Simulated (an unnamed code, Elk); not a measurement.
**Accuracy in the optics of HfSeS (model structure)**

Aim: to see which settings the spectrum of HfSeS (model structure) depends on. The cell was made here by substitution or stacking, whether or not such a phase is known. The cell is first relaxed with the unnamed code.

Main program and level: Elk 11.2.3 (patched build); DFT, PBE, all-electron APW+lo, Dirac cores, scalar-relativistic bands, independent-particle optical response without local fields.

### Step 1. Set-up

The cell holds 3 atoms: 1 Hf, 1 Se and 1 S. Its edges and angles: a = 3.750 Å, b = 6.495 Å, c = 29.795 Å, α = 90.0°, β = 90.0°, γ = 150.0°. All Zr replaced by Hf in a single layer of ZrSeS. Vacuum lies along c. The height across the vacuum is the one that the program set for its solve, not the one typed.

### Step 2. Relaxation

Spectra hang on bond lengths, so the cell is first brought to its minimum.

This step: DFT, PBE, plane-wave PAW, default files, scalar-relativistic, relaxation (unnamed code).

Input file input.yaml:

```yaml
crystal:
  lattice:
    - [3.7500238291, 2.9e-09, 0.0]
    - [-5.6250357461, 3.2476158965, 0.0]
    - [0.0, 0.0, 18.99728789]
  atoms:
    - { symbol: Hf, position: [0.0, 0.0, 0.49384164] }
    - { symbol: Se, position: [0.0, 0.6666666667, 0.57888726] }
    - { symbol: S, position: [0.0, 0.3333333333, 0.42111274] }
  periodic: [true, true, false]
kpoints:
  mp_grid: { grid: [12, 12, 1] }
scf:
  occupations: { method: fermi_dirac, width: 0.05 }
hamiltonian:
  xc: pbe
output:
  forces: true
  stress: true
relax:
  f_tol: 0.02
  max_steps: 50
  cell: {}
```

Run with:

```bash
$ dft run input.yaml --threads 4 --pin off --max-ram 8192MiB --backend cpu --events-out ev --progress --plain --runs-dir out
```

Numbers of over 12 decimals in the logs are rounded to 6 here.

The log of the run:

```text
[...]
F+E_penalty+E_count = -22096.87025583 eV   max|allowed force component| = 2.474e-4 eV/Å   (the final SCF, on the basis selected at the relaxed cell)
  cell:  # Å, volume = 355.4063 Å³
    - [3.711322, 2.834944955252902e-9, 0]
    - [-5.566983, 3.214099, 0]
    - [0, 0, 29.794576]
  atoms:
    - { symbol: Hf, position: [0, 0, 0.314845] }
    - { symbol: Se, position: [-1.1102230246251565e-16, 0.666667, 0.369470] }
    - { symbol: S, position: [0, 0.333333, 0.268172] }
[key lines of the parts left out:]
SCF converged after 7 iterations
Free energy (F): -22096.870256 eV
Fermi energy:    -5.408603 eV
P = ½ c Tr σ = -0.0026 N/m
```

Run time: 20 s. Hardware: 4 threads of Arm Neoverse V2, shared host; peak memory 0.76 GiB; 76 s of CPU time.

With the open boundary the program solves in a cell lengthened to 29.8 Å along the normal; volumes below are of that cell.

Step by step:

| step | energy less that of the first step (eV) | largest force component (eV/Å) | volume (Å³) |
| --- | --- | --- | --- |
| 1 | 0.0000 | 0.0925 | 362.86 |
| 2 | -0.0075 | 0.0669 | 355.74 |
| 3 | -0.0072 | 0.0868 | 354.51 |
| 4 | -0.0078 | 0.0003 | 355.41 |
| 5* | -0.0076 | 0.0002 | 355.41 |

Relaxation steps marked * repeat the geometry before them on a plane-wave basis chosen anew for their cell, so energy and pressure can jump there. Relaxation step 3 was tried and not accepted.

Forces are held to the 6 operations that the run works with; a distortion that breaks them can't arise in this run.

| cell as run | before | after | change |
| --- | --- | --- | --- |
| a (Å) | 3.750 | 3.711 | -1.0 % |
| b (Å) | 6.495 | 6.428 | -1.0 % |

The atoms that moved most (Å, along periodic axes as changes of fractional coordinates times the final cell, across vacuum about the mean position):

| atom | dx | dy | dz | length |
| --- | --- | --- | --- | --- |
| Se2 | 0.000 | 0.000 | 0.011 | 0.011 |
| S3 | 0.000 | 0.000 | -0.010 | 0.010 |

Final coordinates:

```xyz
3
Lattice="3.7113 0.0000 0.0000 -5.5670 3.2141 0.0000 0.0000 0.0000 29.7946" Properties=species:S:1:pos:R:3
Hf    0.0000    0.0000    9.3807
Se   -3.7113    2.1427   11.0082
S    -1.8557    1.0714    7.9901
```

The relaxation ends with a largest force component of 2.5e-4 eV/Å.

### Step 3. Ground state

First the ground state: is it a metal or has it a gap?

This step: DFT, PBE, all-electron APW+lo, Dirac cores, scalar-relativistic bands, ground state (Elk 11.2.3 (patched build)).

The cell differs from the one that the last finished run ended in (c 29.795 → 18.997 Å).

Input file elk.in:

```
tasks
  0
  120

xctype
  20

nempty
  30

lorbcnd
  .true.

rgkmax
  7.0

swidth
  0.0018375

maxscl
  100

epsengy
  1e-05

sppath
  './'

avec
  7.013382425748 0.000000005319 0.000000000000
  -10.520073643228 6.073767339175 0.000000000000
  0.000000000000 0.000000000000 35.899671222770

atoms
  3
  'Hf.in'
  1
  1.000000000000 0.000000000000 0.493763621900   0.000 0.000 0.000
  'Se.in'
  1
  1.000000000000 0.666666666667 0.579435666100   0.000 0.000 0.000
  'S.in'
  1
  1.000000000000 0.333333333333 0.420564333900   0.000 0.000 0.000

ngridk
  30 30 1
```

Run with:

```bash
$ OMP_NUM_THREADS=4 elk
```

The log of the run:

```text
┌─────────────────────────┐
│ Elk code version 11.2.3 │
└─────────────────────────┘

All units are atomic (Hartree, Bohr, etc.)

┌─────────────────────────────────────────────────┐
│ Ground-state run starting from atomic densities │
└─────────────────────────────────────────────────┘

Lattice vectors :
   7.013382426      0.5319000000E-08   0.000000000
  -10.52007364       6.073767339       0.000000000
   0.000000000       0.000000000       35.89967122

Reciprocal lattice vectors :
  0.8958851689       1.551718633      -0.000000000
[...]
muffin-tins (core leakage)
  species : 1 (Hf)
[...]
species : 2 (Se)
   atom 1                    :    32.51743050     (  0.6643012260E-04)
  species : 3 (S)
   atom 1                    :    14.28442871     (  0.1358534576E-03)
 total in muffin-tins        :    116.7550569
 total calculated charge     :    121.9985165
 total charge                :    122.0000000
 error                       :   0.1483521076E-02

┌──────────────────────────────┐
│ Self-consistent loop stopped │
└──────────────────────────────┘

Warning : core states of species 3 leak from the muffin-tin :   0.1358534576E-03

Wrote STATE.OUT
[key lines of the parts left out:]
total energy                :     -17927.421624998
```

Read-outs, printed or worked out from the files:

```
total energy           : -17927 Ha
Fermi energy           : -2.016 eV
DOS at the Fermi level : 2.49e-4 states/eV/cell
gap on the k-mesh      : 0.8404 eV
direct gap on the mesh : 1.638 eV
```

There is a gap, 0.84 eV on this mesh (points off the mesh can give less), so no carriers' term is needed.

### Step 4. Independent particles

The spectrum is a sum over vertical transitions between filled and empty bands at the fixed density, so many empty bands are needed.

This step: DFT, PBE, all-electron APW+lo, Dirac cores, scalar-relativistic bands, independent-particle optical response without local fields (Elk 11.2.3 (patched build)).

elk.in: that of step 3 with these lines changed.

```diff
@@ -1,4 +1,7 @@
 tasks
-  0
-  120
+  121
+
+optcomp
+  1 1
+  3 3
 
@@ -17,9 +20,7 @@
 swidth
-  0.0018375
+  0.0036749
 
-maxscl
-  100
-
-epsengy
-  1e-05
+wplot
+  400 100 0
+  0.0 0.55124
```

Run with:

```bash
$ OMP_NUM_THREADS=4 elk
```

The log of the run:

```text
┌─────────────────────────────────┐
│ Elk code version 11.2.3 started │
└─────────────────────────────────┘

Info(readinput): the functional depends on the density's gradient
 muffin-tin radial points multiplied by    2.00000
 (not where nrmtscf is given)

┌────────────────────┐
│ Current task : 121 │
└────────────────────┘
Info(checkmt): changed muffin-tin radius of species 1 (Hf) from   2.8000 to   2.6539
Info(checkmt): changed muffin-tin radius of species 2 (Se) from   2.4000 to   2.3809
Info(checkmt): changed muffin-tin radius of species 3 (S) from   2.2000 to   2.1019

Info(findsymcrys): atomic basis shift (lattice) :
   0.000000000       0.000000000      0.5062363781
See GEOMETRY.OUT for new atomic positions

Info(dielectric):
 dielectric tensor written to EPSILON_ij.OUT
 optical conductivity written to SIGMA_ij.OUT
 for components
  i = 1, j = 1
  i = 3, j = 3

┌──────────────────┐
│ Elk code stopped │
└──────────────────┘
```

Read-outs, printed or worked out from the files:

* static polarisability along x: 5.667 Å
* strongest absorbance peak: 2.136 eV
* peak absorbance: 16.91 %

The absorbance of the free sheet, E ∥ x has structure finer than the step of the table below, so its rows give means over 0.5 eV, whole bins alone (the curve runs from 0 to 15.0 eV). Peaks (eV: height): 2.14: 16.9, 6.15: 15.9, 12.11: 8.31.

Values under the direct gap are tails of Lorentzian lines. The absorbance of the free sheet, E ∥ x by photon energy; means over each step:

photon energy (eV), absorbance of the free sheet, E ∥ x (%) and a bar:
```
      0.5        0.0 
      1.0        0.2 
      1.5        1.6 ###
      2.0       11.6 ########################
      2.5        9.4 ###################
      3.0        4.6 #########
      3.5        3.8 ########
      4.0        5.0 ##########
      4.5        7.4 ###############
      5.0       11.6 ########################
      5.5       13.1 ###########################
      6.0       14.8 ##############################
      6.5       13.9 ############################
      7.0       12.7 ##########################
      7.5       10.5 #####################
      8.0       10.5 #####################
      8.5        9.9 ####################
      9.0        9.4 ###################
      9.5        9.7 ####################
     10.0        8.7 ##################
     10.5        7.1 ##############
     11.0        6.1 ############
     11.5        7.2 ###############
     12.0        7.5 ###############
     12.5        7.5 ###############
     13.0        6.5 #############
     13.5        6.6 #############
     14.0        6.0 ############
     14.5        4.8 ##########
```

### Step 5. RPA with local fields

The induced potential is part of this response.

This step: DFT, PBE, all-electron APW+lo, Dirac cores, scalar-relativistic bands, RPA, optical limit (Elk 11.2.3 (patched build)).

elk.in: that of step 4 with these lines changed.

```diff
@@ -1,3 +1,9 @@
 tasks
-  121
+  320
+
+fxctype
+  1
+
+gmaxrf
+  2.2
```

Run with:

```bash
$ OMP_NUM_THREADS=4 elk
```

The log of the run:

```text

```

The run was cut off at its time limit.

### Step 6. Loss at finite momentum

At finite momentum transfer the loss function −Im 1/ε shows plasmons and single-particle transitions.

This step: DFT, PBE, all-electron APW+lo, Dirac cores, scalar-relativistic bands, RPA, finite momentum transfer (Elk 11.2.3 (patched build)).

elk.in: that of step 5 with these lines changed.

```diff
@@ -9,5 +9,4 @@
 
-optcomp
-  1 1
-  3 3
+vecql
+  0.266666666667 0.000000000000 0.000000000000
 
@@ -30,3 +29,3 @@
   400 100 0
-  0.0 0.55124
+  0.0 1.10248
```

Run with:

```bash
$ OMP_NUM_THREADS=4 elk
```

The log of the run:

```text

```

The run was cut off at its time limit.

### Step 7. Summary of results

| Property | Result |
| --- | --- |
| static polarisability along x | 5.67 Å |
| strongest absorbance peak | 2.14 eV |
| peak absorbance | 16.9 % |

What this shows: In the base run the highest peak of the absorbance is 16.9 % of normally incident light, at 2.14 eV (E ∥ x, up to 15 eV). Excitons and phonon-assisted transitions are missing, and so are local fields; PBE gaps are as a rule too small, which pulls the onset down and the polarisability up. Spin-orbit coupling is left out although heavy atoms are present. The sum runs over mesh points, so small or evenly spaced maxima can still be ripples of the mesh. In the base run the cell is 19.0 Å high, and the in-plane polarisability is (ε − 1) times that height over 4π; a run in another cell uses its own height. Besides steps told in other documents, this task had 3 steps that ran out of time; those not told in a step above aren't shown.

[Machine, clock and banner lines and Python warnings are left out of the logs.]

[Logs are printed without paths, hosts, clocks, repeated set-up lines and the standing remarks that a program may print on its own settings, such as how far it seeks lower states.]

[Hosts, paths, dates, database ids (printed as entryN), source tags and the programs' standing remarks are cut or masked in the printed files.]
